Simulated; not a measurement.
# The antisite Mg_Cd in MgCdC2O6 (R-3) at charge 0, part 2 of 2

How does the lattice of MgCdC2O6 (R-3) respond to Mg_Cd at charge 0, and which states lie at the filling edge? The model is a cell of 80 host atoms with 1 Cd taken out and 1 Mg put in.

Plane-wave PAW DFT, PBEsol; relaxation and single points of a defect supercell.

So far: Starting point; Geometry, PBEsol.

**3. Single point**

Level of this step: plane-wave PAW DFT, PBEsol; single point of a neutral defect supercell on the structure relaxed with PBEsol.

Defect states can disperse in a cell of this size, so the energy is taken again at a 2×2×2 shifted mesh, on the relaxed structure. This run also reports how far each state near the gap is spread.

The sampling is now a 2×2×2 shifted mesh.

Input file q0.point/input.yaml:

```yaml
crystal:
  checkpoint: "../q0.relax.run"
  host: checkpoint
basis:
  ecutwfc: 420
  xc_grid: 2
hamiltonian:
  xc: pbesol
kpoints:
  mp_grid: { grid: [2, 2, 2], shift: [0.5, 0.5, 0.5] }
scf:
  occupations: { method: fermi_dirac, width: 0.01 }
  max_iter: 60
output:
  forces: true
  eigenvalues: true
  charged_corrections:
    epsilon: [3.41, 3.41, 2.62]
    static_epsilon: [8.69, 8.69, 7.25]
    defect_position: [0.5, 0.5, 0.5]
  eigenstates: { localisation: true }
  populations: true
  band_densities: [{ bands: [v1, v1] }, { bands: [c1, c1] }]
  write_density: true
  write_potential: true
  volumetric_format: npy
checkpoint:
  read: "../q0.relax.run"
  write: "../q0.point.run"
  compress: false
  write_wavefunctions: false
  write_every: 100000
```

Run with:

```sh
dft run input.yaml --threads 4 --pin off --max-ram 7536MiB --backend cpu --events-out ev --progress --plain --runs-dir out
```

Numbers of over 12 decimals in the logs are rounded to 6 here.

Output:

```text
[...]
crystal.checkpoint: the structure is that of <dir>, a `relax` run, at its step 5: its result, under pbesol at a charge of 0 e; 80 atoms read, 0 with a starting moment; crystal.structure_sha256 for this input is
[...]
Crystal: 80 atoms, lattice volume = 822.764 Å³
Basis set: ecut = 420 eV, 15995 PW (Γ), exchange–correlation on 160×160×160 points (8 copies of the dense FFT grid, shifted against one another)
Bands: 371, of which v1, the nominal top of the filled ones, is band 291 counted from 1 (290 counted from 0)
Symmetry: 1 space group operations
[...]
k-points: 4 of 8 (time reversal used)
[...]
SCF iter   7: F=-105386.435294 eV  HF=-105386.435294 eV  |F-HF|=3.22e-9  |Δ(HF+E_count)|=   6.70e-8  Δρ=1.34e-6  dr2=1.07e-8  ethr=1.72e-11  ⟨swp⟩=7.0  Hψ=9365  notcnv=0
SCF 1 converged in 7 iterations: F = -105386.435294 eV  dr2 = 1.07e-8
[...]
SCF converged after 7 iterations
Free energy (F): -105386.435294 eV
[...]
Internal energy: -105386.435294 eV  (E = F + TS)
E sigma→0 (E₀):  -105386.435294 eV
Fermi energy:    8.077392 eV
[...]
--- Forces (eV/Å), atoms counted from 1 ---
  atom   1  Mg    -0.00126634    -0.00148767    -0.00281808
  atom   2  Cd     0.00061104     0.00153476    -0.00257460
  [... 12 atoms left out ...]
  atom  15  O      0.01070329    -0.00278111    -0.01711763
  [... 8 atoms left out ...]
  atom  24  C     -0.00424746    -0.00954937    -0.00149503
  [... 1 atom left out ...]
  atom  26  O     -0.00718692    -0.00911923    -0.02083298
  [... 13 atoms left out ...]
  atom  40  O      0.00534060    -0.01189021     0.02089047
  [... 3 atoms left out ...]
  atom  44  C     -0.00547453     0.00862431    -0.00109571
  [... 2 atoms left out ...]
  atom  47  O     -0.00583780     0.00695524    -0.02117404
  [... 11 atoms left out ...]
  atom  59  O      0.00713089     0.00920500     0.01845500
  [... 3 atoms left out ...]
  atom  63  C     -0.00586999    -0.00365400     0.00148096
  [... 4 atoms left out ...]
  atom  68  O     -0.01040756     0.00018947     0.01508531
  [... 3 atoms left out ...]
  atom  72  Mg    -0.00085738    -0.00260926     0.00035675
  [... 8 atoms left out ...]
  max |Σ_I F_I| component: 1.68e-6 eV/Å
--- Band table (eV) ---
[...]
[... further k-points left out ...]
--- Löwdin populations: 80 sites ---
  site symbol       q [e]
     0     Mg      8.4108
     1     Cd     18.5080
  [... 12 atoms left out ...]
    14      O      6.6695
  [... 8 atoms left out ...]
    23      C      3.2951
  [... 1 atom left out ...]
    25      O      6.6694
  [... 13 atoms left out ...]
    39      O      6.6694
  [... 3 atoms left out ...]
    43      C      3.2951
  [... 2 atoms left out ...]
    46      O      6.6696
  [... 11 atoms left out ...]
    58      O      6.6694
  [... 3 atoms left out ...]
    62      C      3.2951
  [... 4 atoms left out ...]
    67      O      6.6696
  [... 3 atoms left out ...]
    71     Mg      8.4040
  [... 8 atoms left out ...]
  spilling = 0.008144 (of n_electrons = 582.000000)
--- Band densities, each state counted as filled ---
  window                                       electrons  max residual (eV)  cut levels
  bands: [v1, v1]                               2.000000             1.2e-9           0
  bands: [c1, c1]                               2.000000             1.1e-4           0
```

Elapsed: 79 s, on 4 threads of Intel Xeon 6975P-C (Granite Rapids), shared host; peak memory 5.3 GiB.

Under PBEsol at a 2×2×2 shifted mesh the largest force component on this structure is 0.02 eV/Å.

States next to the filling edge at the first k-point, on the run's own zero (eigenstates.tsv). The participation number counts the atoms that a state is spread over, of 80; bands count from 0.

```csv
spin,band,energy (eV),occupation,participation,largest share on,share
both,285,6.115,2.00,14.7,O69,0.11
both,286,6.116,2.00,14.7,O60,0.11
both,287,6.165,2.00,20.1,O67,0.08
both,288,6.190,2.00,20.0,O39,0.08
both,289,6.217,2.00,15.0,O65,0.11
both,290,6.218,2.00,15.0,O37,0.09
both,291,9.930,0.00,28.2,Cd52,0.08
both,292,10.175,0.00,25.6,Cd12,0.09
both,293,11.092,0.00,51.3,C3,0.04
both,294,11.326,0.00,33.7,Cd52,0.11
both,295,11.327,0.00,33.8,Cd62,0.08
```

Under PBEsol at the first k-point of a 2×2×2 shifted mesh, the highest filled state is spread over 15 of 80 atoms, and the lowest empty one, 3.71 eV above it, is spread over 28 of 80 atoms.

Löwdin populations of the atoms near the centre, and their excess over far atoms of the same element, which can also hold differences between inequivalent host sites (the log counts sites from 0):

```csv
atom,distance from the centre (Å),electrons,excess
Mg72,0.00,8.404,-0.007
O68,2.18,6.670,0.020
O40,2.18,6.669,0.020
O59,2.18,6.669,0.020
O26,2.18,6.669,0.020
O47,2.18,6.670,0.020
O15,2.18,6.669,0.020
C24,3.03,3.295,0.000
```

Smooth density of the highest filled band in the ac plane at fractional y = 0.500, through the centre, with atoms of O and Cd and Mg within 0.45 Å of it.

Ten steps, logarithmic in the rise over the least value, from '0' (0.00 Å⁻³) to '9' (0.16 Å⁻³), each cell a mean:
```
221001110011111234531355310000001
010001232000000001221368851000000
000000134100000000000137983000000
000000001220000000000001477510000
000000000121000000000000157631000
000000000000000000000000013431111
100000110000000000000000001110122
211000121000000000000011100000123
221000012100000000000001110000012
111000002310000000000000121000011
310000001221000000000000001000024
630000000000000000000000000000025
540000000000000000000011000000014
331000111000000000000012210000011
111000012100000000000001310000112
321000001110000000000000121000012
332100000110000000000000011100012
122112210000000000000000000000000
000024541000000000000011000000000
000015774100000000000012100000000
000001468620000000000001221000000
000000159973110100000000243100000
100000025775224321001100022100111
210000001343214554311221100100012
```
Columns run along a (11.7 Å), rows up along c (11.7 Å). Atoms in or near the plane, at fractional coordinates: O at (0.25, 0.14), O at (0.26, 0.63), Cd at (0.00, 0.00), O at (0.25, 0.37), Cd at (0.00, 0.50), O at (0.25, 0.86), O at (0.75, 0.14), O at (0.75, 0.64), Cd at (0.50, 0.00), O at (0.74, 0.37), Mg at (0.50, 0.50), O at (0.75, 0.86).

Smooth density of the lowest empty band in the ac plane at fractional y = 0.500, through the centre, with atoms of O and Cd and Mg within 0.45 Å of it.

Ten steps, logarithmic in the rise over the least value, from '0' (0.00 × 1e-2 Å⁻³) to '9' (4.40 × 1e-2 Å⁻³), each cell a mean:
```
653420220001357778566324201123444
433431565101235676567537851233344
344542377411112356777647995344323
123333134322211013466654665454421
000122210112221000024444322344321
000000110001110000011233332222210
000000000000000001233222234432100
000000111100000001244433334555420
210010134311000000234435775467664
653210024421000000123333898367777
676420001210000000001221266346656
977630000000000000000011001026769
875651331011100000000000000014676
655763687223210000000013310012467
667775589634432000000013541011124
145665445544543100000012332001000
001344432223443200000000110000000
000123333222221100000000000000000
012332223343310000011110011110000
023444333345553100012222111232100
123444468745676542112212563234432
433333269964677776421111686234444
444322214652575667753100144214424
644421100111476798775200000013436
```
Columns run along a (11.7 Å), rows up along c (11.7 Å). Atoms in or near the plane, at fractional coordinates: O at (0.25, 0.14), O at (0.26, 0.63), Cd at (0.00, 0.00), O at (0.25, 0.37), Cd at (0.00, 0.50), O at (0.25, 0.86), O at (0.75, 0.14), O at (0.75, 0.64), Cd at (0.50, 0.00), O at (0.74, 0.37), Mg at (0.50, 0.50), O at (0.75, 0.86).

Electrostatic potential energy in the ac plane at fractional y = 0.500, through the centre, with atoms of O and Cd and Mg within 0.45 Å of it. With pseudopotentials it is smooth inside the atoms' cores, unlike the true potential.

Ten even steps from '0' (-37 eV) to '9' (12 eV), each cell a mean:
```
234689999999997432358999999999864
544588535899999864447884479999987
876789610279999998767883004899999
999999961027999999999998300589999
999999998557899999999999974589999
999999999999999999999999999999999
999999899999999999999888999999999
999998424899999999999852479999999
999999610179988999999961016998889
899999961038876789999997202787556
468999998658873126899999876897433
236899999999984000489999999998632
234689999999998400068999999999863
544588535899999874368852479999987
876789610179999998888871016999999
999999962027999999999997201799999
999999998557899999999999865789999
999999999999999999999999999999999
999998899999999999999888999999999
999997225999999999999852479999999
999998300389888999999971016998889
899999851158865678999997202787556
468999998679854345799999976897433
236899999999974323479999999998632
```
Columns run along a (11.7 Å; values clipped at the 3rd and 97th percentile), rows up along c (11.7 Å). Atoms in or near the plane, at fractional coordinates: O at (0.25, 0.14), O at (0.26, 0.63), Cd at (0.00, 0.00), O at (0.25, 0.37), Cd at (0.00, 0.50), O at (0.25, 0.86), O at (0.75, 0.14), O at (0.75, 0.64), Cd at (0.50, 0.00), O at (0.74, 0.37), Mg at (0.50, 0.50), O at (0.75, 0.86).

**4. What came out**

```yaml
charge: 0
total_moment: none, the run has no spin polarisation
energy_gained_in_the_first_finished_relaxation_of_this_state_as_set_up: 3.13 eV, from the randomly displaced start
largest_displacement_from_the_ideal_sites: 0.14 Å
neighbours_of_mg72: O 2.18, O 2.18, O 2.18, O 2.18, O 2.18, O 2.18 Å
move_of_mg72_off_its_site: 0.00 Å
highest_filled_state_at_the_first_k_point: spread over 15 of 80 atoms
lowest_empty_state_at_the_first_k_point: 3.71 eV above it, spread over 28 of 80 atoms
```

**Reading.** At charge 0 the cell relaxes by 3.13 eV from its start (a figure that depends in part on that start) in its first finished relaxation; after the last one (PBEsol) atoms stand up to 0.14 Å from the ideal sites; at the first k-point the highest filled state is spread over 15 of 80 atoms and the lowest empty one lies 3.71 eV above it. place-levels (PBEsol) holds charge 0 at 0 μB, and puts (+1/0) at 0.00 eV (with band filling) and (0/−1) at 3.90 eV (with band filling) above the valence top, with a gap of 3.73 eV. The energy fell by 3.134 eV from the randomly displaced start; against the sites as typed, O40 ends farthest off, by 0.14 Å, once the mean shift is taken out. Keep in mind: PBEsol makes the gap too small and tends to spread out bound carriers; spin–orbit coupling, which can matter with heavy atoms, is left out.

[Logs are printed without paths, hosts, clocks, repeated set-up lines and the standing remarks that a program may print on its own settings, such as how far it seeks lower states.]

[Hosts, paths, dates, database ids (printed as entryN), source tags and the programs' standing remarks are cut or masked in the printed files.]

[A defect's name tells the site on which it was built; relaxed atoms can leave that site.]

[For some hosts the program warned that the k-mesh of the response run may be too coarse for force constants and the static dielectric constant; such warnings are not shown here.]
